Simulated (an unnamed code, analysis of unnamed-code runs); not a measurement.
# LaNbO4 (C2/c): the host for defect calculations, part 3 of 3

Aim: the runs on the perfect crystal LaNbO4 (C2/c) that a defect calculation needs first.

unnamed code; plane-wave PAW DFT, LDA; single point of the host's primitive cell on a dense mesh (the session's first sound run).

So far: The starting structure; Primitive cell on a dense mesh; Self-consistent run; Defect free supercell relaxed from its symmetric sites.

## 5. Defect free supercell relaxed from displaced atoms

This step: plane-wave PAW DFT, LDA; relaxation of the defect-free supercell from random displacements, a test of the host's stability (unnamed code).

pristine.rattled/input.yaml reads:

```yaml
crystal:
  lattice:
    - [7.157647041, 0.0, 0.0693029407]
    - [0.0, 11.2667531618, 0.0]
    - [-6.5993718676, 0.0, 7.7802318486]
  atoms:
    - { symbol: La, position: [0.0, 0.3685484055, 0.375] }
    - { symbol: La, position: [0.5, 0.8685484055, 0.375] }
    - { symbol: La, position: [0.0, 0.6314515945, 0.125] }
    - { symbol: La, position: [0.5, 0.1314515945, 0.125] }
    - { symbol: Nb, position: [0.0, 0.9018734666, 0.375] }
    - { symbol: Nb, position: [0.5, 0.4018734666, 0.375] }
    - { symbol: Nb, position: [0.0, 0.0981265334, 0.125] }
    - { symbol: Nb, position: [0.5, 0.5981265334, 0.125] }
    - { symbol: O, position: [0.2679890172, 0.4695212756, 0.1509928496] }
    - { symbol: O, position: [0.7679890172, 0.9695212756, 0.1509928496] }
    - { symbol: O, position: [0.2320109828, 0.9695212756, 0.0990071504] }
    - { symbol: O, position: [0.7320109828, 0.4695212756, 0.0990071504] }
    - { symbol: O, position: [0.2320109828, 0.0304787244, 0.3490071505] }
    - { symbol: O, position: [0.7320109828, 0.5304787244, 0.3490071505] }
    - { symbol: O, position: [0.2679890172, 0.5304787244, 0.4009928495] }
    - { symbol: O, position: [0.7679890172, 0.0304787244, 0.4009928495] }
    - { symbol: O, position: [0.3506996332, 0.2944414864, 0.419007079] }
    - { symbol: O, position: [0.8506996332, 0.7944414864, 0.419007079] }
    - { symbol: O, position: [0.1493003668, 0.7944414864, 0.330992921] }
    - { symbol: O, position: [0.6493003668, 0.2944414864, 0.330992921] }
    - { symbol: O, position: [0.1493003668, 0.2055585136, 0.080992921] }
    - { symbol: O, position: [0.6493003668, 0.7055585136, 0.080992921] }
    - { symbol: O, position: [0.3506996332, 0.7055585136, 0.169007079] }
    - { symbol: O, position: [0.8506996332, 0.2055585136, 0.169007079] }
    - { symbol: La, position: [0.0, 0.3685484055, 0.875] }
    - { symbol: La, position: [0.5, 0.8685484055, 0.875] }
    - { symbol: La, position: [0.0, 0.6314515945, 0.625] }
    - { symbol: La, position: [0.5, 0.1314515945, 0.625] }
    - { symbol: Nb, position: [0.0, 0.9018734666, 0.875] }
    - { symbol: Nb, position: [0.5, 0.4018734666, 0.875] }
    - { symbol: Nb, position: [0.0, 0.0981265334, 0.625] }
    - { symbol: Nb, position: [0.5, 0.5981265334, 0.625] }
    - { symbol: O, position: [0.2679890172, 0.4695212756, 0.6509928496] }
    - { symbol: O, position: [0.7679890172, 0.9695212756, 0.6509928496] }
    - { symbol: O, position: [0.2320109828, 0.9695212756, 0.5990071504] }
    - { symbol: O, position: [0.7320109828, 0.4695212756, 0.5990071504] }
    - { symbol: O, position: [0.2320109828, 0.0304787244, 0.8490071505] }
    - { symbol: O, position: [0.7320109828, 0.5304787244, 0.8490071505] }
    - { symbol: O, position: [0.2679890172, 0.5304787244, 0.9009928496] }
    - { symbol: O, position: [0.7679890172, 0.0304787244, 0.9009928496] }
    - { symbol: O, position: [0.3506996332, 0.2944414864, 0.919007079] }
    - { symbol: O, position: [0.8506996332, 0.7944414864, 0.919007079] }
    - { symbol: O, position: [0.1493003668, 0.7944414864, 0.830992921] }
    - { symbol: O, position: [0.6493003668, 0.2944414864, 0.830992921] }
    - { symbol: O, position: [0.1493003668, 0.2055585136, 0.580992921] }
    - { symbol: O, position: [0.6493003668, 0.7055585136, 0.580992921] }
    - { symbol: O, position: [0.3506996332, 0.7055585136, 0.669007079] }
    - { symbol: O, position: [0.8506996332, 0.2055585136, 0.669007079] }
basis:
  ecutwfc: 520
  xc_grid: 2
hamiltonian:
  xc: lda
kpoints:
  mp_grid: { grid: [1, 1, 1] }
scf:
  occupations: { method: fermi_dirac, width: 0.01 }
  max_iter: 80
output:
  forces: true
relax:
  f_tol: 0.01
  max_steps: 120
  random_displacement: { amplitude: 0.08, seed: 57 }
checkpoint:
  write: "../pristine.rattled.run"
  compress: false
  write_wavefunctions: false
  write_every: 100000
```

The run is started by

```console
$ dft run input.yaml --threads 4 --pin off --max-ram 7536MiB --backend cpu --events-out ev --progress --plain --runs-dir out
```

Numbers of over 12 decimals in the logs are rounded to 6 here.

The log of the run:

```text
[...]
Crystal: 48 atoms, lattice volume = 632.578 Å³
Basis set: ecut = 520 eV, 17039 PW (Γ), exchange–correlation on 108×180×160 points (8 copies of the dense FFT grid, shifted against one another)
Bands: 240, of which v1, the nominal top of the filled ones, is band 192 counted from 1 (191 counted from 0)
Symmetry: 1 space group operations
k-points: 1
[...]
SCF iter   1: F=—  HF=-101988.537124 eV  |F-HF|=—  |Δ(HF+E_count)|=         —  Δρ=1.59e-2  dr2=1.41e0  ethr=1.77e-3  ⟨swp⟩=8.0  Hψ=1024  notcnv=0  defer=14
[...]
SCF iter   8: F=-101988.200316 eV  HF=-101988.200315 eV  |F-HF|=2.84e-7  |Δ(HF+E_count)|=   5.34e-6  Δρ=1.38e-5  dr2=1.08e-6  ethr=6.51e-10  ⟨swp⟩=3.0  Hψ=970  notcnv=0
SCF 1 converged in 8 iterations: F = -101988.200316 eV  dr2 = 1.08e-6
[...]
relax step   1: F+E_penalty+E_count = -101988.20031550 eV  Δ(F+E_penalty+E_count) = +0.000e0 eV  max|allowed force component| = 3.915e0 eV/Å  Δτ_max = 0.0000 Å  (8 SCF iters, dr2 threshold 2.50e-6 eV, accepted)
[...]
relax step   2: F+E_penalty+E_count = -101990.06966515 eV  Δ(F+E_penalty+E_count) = -1.869e0 eV  max|allowed force component| = 1.790e0 eV/Å  Δτ_max = 0.1947 Å  (7 SCF iters, dr2 threshold 1.00e-4 eV, accepted)
relax step   3: F+E_penalty+E_count = -101990.71114420 eV  Δ(F+E_penalty+E_count) = -6.415e-1 eV  max|allowed force component| = 1.227e-1 eV/Å  Δτ_max = 0.1402 Å  (7 SCF iters, dr2 threshold 1.00e-4 eV, accepted)
relax step   4: F+E_penalty+E_count = -101990.72383440 eV  Δ(F+E_penalty+E_count) = -1.269e-2 eV  max|allowed force component| = 1.957e-2 eV/Å  Δτ_max = 0.0273 Å  (7 SCF iters, dr2 threshold 9.41e-7 eV, accepted)
SCF iter   1: F=—  HF=-101990.723602 eV  |F-HF|=—  |Δ(HF+E_count)|=         —  Δρ=2.79e-4  dr2=3.05e-4  ethr=6.31e-7  ⟨swp⟩=2.0  Hψ=473  notcnv=0  defer=42
[...]
SCF iter   6: F=-101990.724061 eV  HF=-101990.724061 eV  |F-HF|=1.48e-8  |Δ(HF+E_count)|=   4.97e-8  Δρ=2.41e-6  dr2=3.65e-8  ethr=2.60e-11  ⟨swp⟩=2.0  Hψ=768  notcnv=0
SCF 5 converged in 6 iterations: F = -101990.724061 eV  dr2 = 3.65e-8
relax step   5: F+E_penalty+E_count = -101990.72406076 eV  Δ(F+E_penalty+E_count) = -2.264e-4 eV  max|allowed force component| = 4.667e-3 eV/Å  Δτ_max = 0.0040 Å  (6 SCF iters, accepted)
SCF converged after 6 iterations
Free energy (F): -101990.724061 eV
[...]
Internal energy: -101990.724061 eV  (E = F + TS)
E sigma→0 (E₀):  -101990.724061 eV
Fermi energy:    11.149481 eV
[...]
--- Forces (eV/Å), atoms counted from 1 ---
  atom   1  La    -0.00065358    -0.00053156    -0.00139078
  atom   2  La     0.00013234    -0.00415595     0.00135621
  atom   3  La     0.00026545     0.00391828     0.00153210
  atom   4  La    -0.00090426     0.00275800    -0.00071547
  atom   5  Nb     0.00036226    -0.00344685    -0.00099966
  atom   6  Nb     0.00316675     0.00107664    -0.00041184
  atom   7  Nb    -0.00392094    -0.00229140     0.00046463
  atom   8  Nb     0.00166130     0.00292750     0.00177333
  atom   9  O     -0.00095223    -0.00082459     0.00001212
  atom  10  O     -0.00009368     0.00083094    -0.00087888
  atom  11  O      0.00145251    -0.00006247    -0.00123670
  atom  12  O     -0.00020144    -0.00158285    -0.00212222
  atom  13  O      0.00184668     0.00231382    -0.00037882
  atom  14  O     -0.00007139    -0.00135116    -0.00076967
  atom  15  O     -0.00047429    -0.00078375     0.00158364
  atom  16  O     -0.00016677     0.00243643     0.00136380
  atom  17  O     -0.00116301     0.00039666     0.00033216
  atom  18  O     -0.00073367     0.00170807     0.00100313
  atom  19  O     -0.00021157     0.00141113    -0.00115953
  atom  20  O      0.00034099     0.00157969     0.00056698
  atom  21  O      0.00155719    -0.00099932    -0.00140608
  atom  22  O     -0.00048132    -0.00093777    -0.00101868
  atom  23  O     -0.00012827    -0.00193441    -0.00147612
  atom  24  O      0.00033916    -0.00115652     0.00034983
  atom  25  La     0.00021724    -0.00243077    -0.00064069
  atom  26  La     0.00002825    -0.00279443    -0.00067642
  atom  27  La     0.00012021     0.00317367    -0.00101285
  atom  28  La     0.00036722    -0.00052959     0.00031348
  atom  29  Nb    -0.00286200    -0.00237005     0.00040599
  atom  30  Nb    -0.00062325     0.00259699     0.00198678
  atom  31  Nb     0.00466668    -0.00339887    -0.00163614
  atom  32  Nb     0.00056956     0.00438919    -0.00124081
  atom  33  O     -0.00028059    -0.00165820     0.00054661
  atom  34  O      0.00131341     0.00139251     0.00149747
  atom  35  O     -0.00132881     0.00145862     0.00152852
  atom  36  O     -0.00100080    -0.00026396     0.00137798
  atom  37  O     -0.00090452     0.00030399    -0.00018418
  atom  38  O     -0.00073128    -0.00074195     0.00001500
  atom  39  O     -0.00037168    -0.00222667    -0.00103184
  atom  40  O      0.00237007     0.00090176    -0.00025669
  atom  41  O     -0.00007806     0.00088255    -0.00033588
  atom  42  O      0.00181954     0.00308928    -0.00135615
  atom  43  O     -0.00120163     0.00159089     0.00072371
  atom  44  O      0.00099260    -0.00025978    -0.00050987
  atom  45  O     -0.00214283    -0.00068985     0.00209242
  atom  46  O     -0.00124755    -0.00221400     0.00119846
  atom  47  O      0.00023561    -0.00166087    -0.00039633
  atom  48  O     -0.00092118     0.00016510     0.00121744
  max |Σ_I F_I| component: 2.56e-5 eV/Å
--- Relaxed structure (5 steps of the walk, 5 accepted, 0 SCFs on fresh bases) ---
  F+E_penalty+E_count = -101990.72406076 eV   max|allowed force component| = 4.667e-3 eV/Å
  atoms:
    - { symbol: La, position: [0.001965, 0.370592, 0.376307] }
    - { symbol: La, position: [0.501943, 0.870604, 0.376290] }
    - { symbol: La, position: [0.001968, 0.629776, 0.126295] }
    - { symbol: La, position: [0.502016, 0.129773, 0.126318] }
    - { symbol: Nb, position: [0.002007, 0.900952, 0.376325] }
    - { symbol: Nb, position: [0.501926, 0.400944, 0.376290] }
    - { symbol: Nb, position: [0.002022, 0.099449, 0.126312] }
    - { symbol: Nb, position: [0.501969, 0.599425, 0.126319] }
    - { symbol: O, position: [0.268485, 0.466896, 0.152450] }
    - { symbol: O, position: [0.768387, 0.966849, 0.152498] }
    - { symbol: O, position: [0.235469, 0.966913, 0.100149] }
    - { symbol: O, position: [0.735554, 0.466866, 0.100136] }
    - { symbol: O, position: [0.235443, 0.033484, 0.350145] }
    - { symbol: O, position: [0.735577, 0.533530, 0.350146] }
    - { symbol: O, position: [0.268448, 0.533487, 0.402433] }
    - { symbol: O, position: [0.768379, 0.033490, 0.402487] }
    - { symbol: O, position: [0.358933, 0.294688, 0.425963] }
    - { symbol: O, position: [0.858985, 0.794703, 0.426002] }
    - { symbol: O, position: [0.145016, 0.794676, 0.326671] }
    - { symbol: O, position: [0.644924, 0.294709, 0.326576] }
    - { symbol: O, position: [0.145035, 0.205720, 0.076675] }
    - { symbol: O, position: [0.645000, 0.705660, 0.076635] }
    - { symbol: O, position: [0.359002, 0.705695, 0.176012] }
    - { symbol: O, position: [0.858965, 0.205677, 0.175987] }
    - { symbol: La, position: [0.001997, 0.370616, 0.876313] }
    - { symbol: La, position: [0.502018, 0.870600, 0.876333] }
    - { symbol: La, position: [0.001994, 0.629788, 0.626301] }
    - { symbol: La, position: [0.501915, 0.129794, 0.626306] }
    - { symbol: Nb, position: [0.001999, 0.900968, 0.876304] }
    - { symbol: Nb, position: [0.501970, 0.400956, 0.876303] }
    - { symbol: Nb, position: [0.001897, 0.099440, 0.626296] }
    - { symbol: Nb, position: [0.501982, 0.599403, 0.626294] }
    - { symbol: O, position: [0.268475, 0.466885, 0.652459] }
    - { symbol: O, position: [0.768342, 0.966859, 0.652478] }
    - { symbol: O, position: [0.235567, 0.966846, 0.600160] }
    - { symbol: O, position: [0.735545, 0.466841, 0.600105] }
    - { symbol: O, position: [0.235468, 0.033521, 0.850128] }
    - { symbol: O, position: [0.735613, 0.533522, 0.850131] }
    - { symbol: O, position: [0.268452, 0.533532, 0.902459] }
    - { symbol: O, position: [0.768363, 0.033545, 0.902502] }
    - { symbol: O, position: [0.358948, 0.294700, 0.925957] }
    - { symbol: O, position: [0.859045, 0.794730, 0.926052] }
    - { symbol: O, position: [0.144982, 0.794726, 0.826604] }
    - { symbol: O, position: [0.644971, 0.294733, 0.826602] }
    - { symbol: O, position: [0.144879, 0.205641, 0.576526] }
    - { symbol: O, position: [0.644958, 0.705649, 0.576575] }
    - { symbol: O, position: [0.359053, 0.705655, 0.676034] }
    - { symbol: O, position: [0.858897, 0.205680, 0.675958] }
```

Elapsed: 21 s, on 4 threads of AMD EPYC 7R43, shared host; peak memory 1 GiB; 75 s of CPU time.

The steps of the relaxation:

```
step  energy less that of the first step (eV)  largest force component (eV/Å)
   1                                   0.0000                          3.9149
   2                                  -1.8693                          1.7899
   3                                  -2.5108                          0.1227
   4                                  -2.5235                          0.0196
   5                                  -2.5237                          0.0047
```

The atoms that moved most (Å, from the sites as typed, ahead of the random displacement, the mean shift of all atoms taken out):

```
atom      dx      dy      dz  length
 O45  -0.008  -0.001  -0.045   0.046
 O42   0.008   0.001   0.045   0.046
 O47   0.008  -0.001   0.045   0.046
 O20  -0.008   0.001  -0.045   0.046
 O46  -0.007  -0.001  -0.045   0.046
 O23   0.008  -0.001   0.045   0.045
 O44  -0.008   0.001  -0.045   0.045
 O18   0.008   0.001   0.045   0.045
```

The relaxation ends 53 meV an atom lower than the displaced start, with a largest force component of 0.0047 eV/Å.

## 6. Results

```yaml
supercell_relaxed_in_its_symmetry_less_the_displaced_and_relaxed_one: 0.000 eV
energy_an_atom_at_the_zone_centre_alone_less_that_on_the_dense_mesh: 0.036 eV
```

**Reading.** Step 4: First to last step the energy falls by 0.160 eV; the largest move, 0.045 Å, is that of O19 and 15 other atoms alike. Step 5: The energy fell by 2.524 eV from the randomly displaced start; against the sites as typed, O45 ends farthest off, by 0.05 Å, once the mean shift is taken out. The displaced cell ends within 0.01 eV of the symmetric one relaxed in its symmetry, so no lower structure shows in this supercell. All at zero temperature.

[Logs are printed without paths, hosts, clocks, repeated set-up lines and the standing remarks that a program may print on its own settings, such as how far it seeks lower states.]

[Hosts, paths, dates, database ids (printed as entryN), source tags and the programs' standing remarks are cut or masked in the printed files.]

[Runs of the host that timed out are not shown.]

[For some hosts the program warned that the k-mesh of the response run may be too coarse for force constants and the static dielectric constant; such warnings are not always shown.]
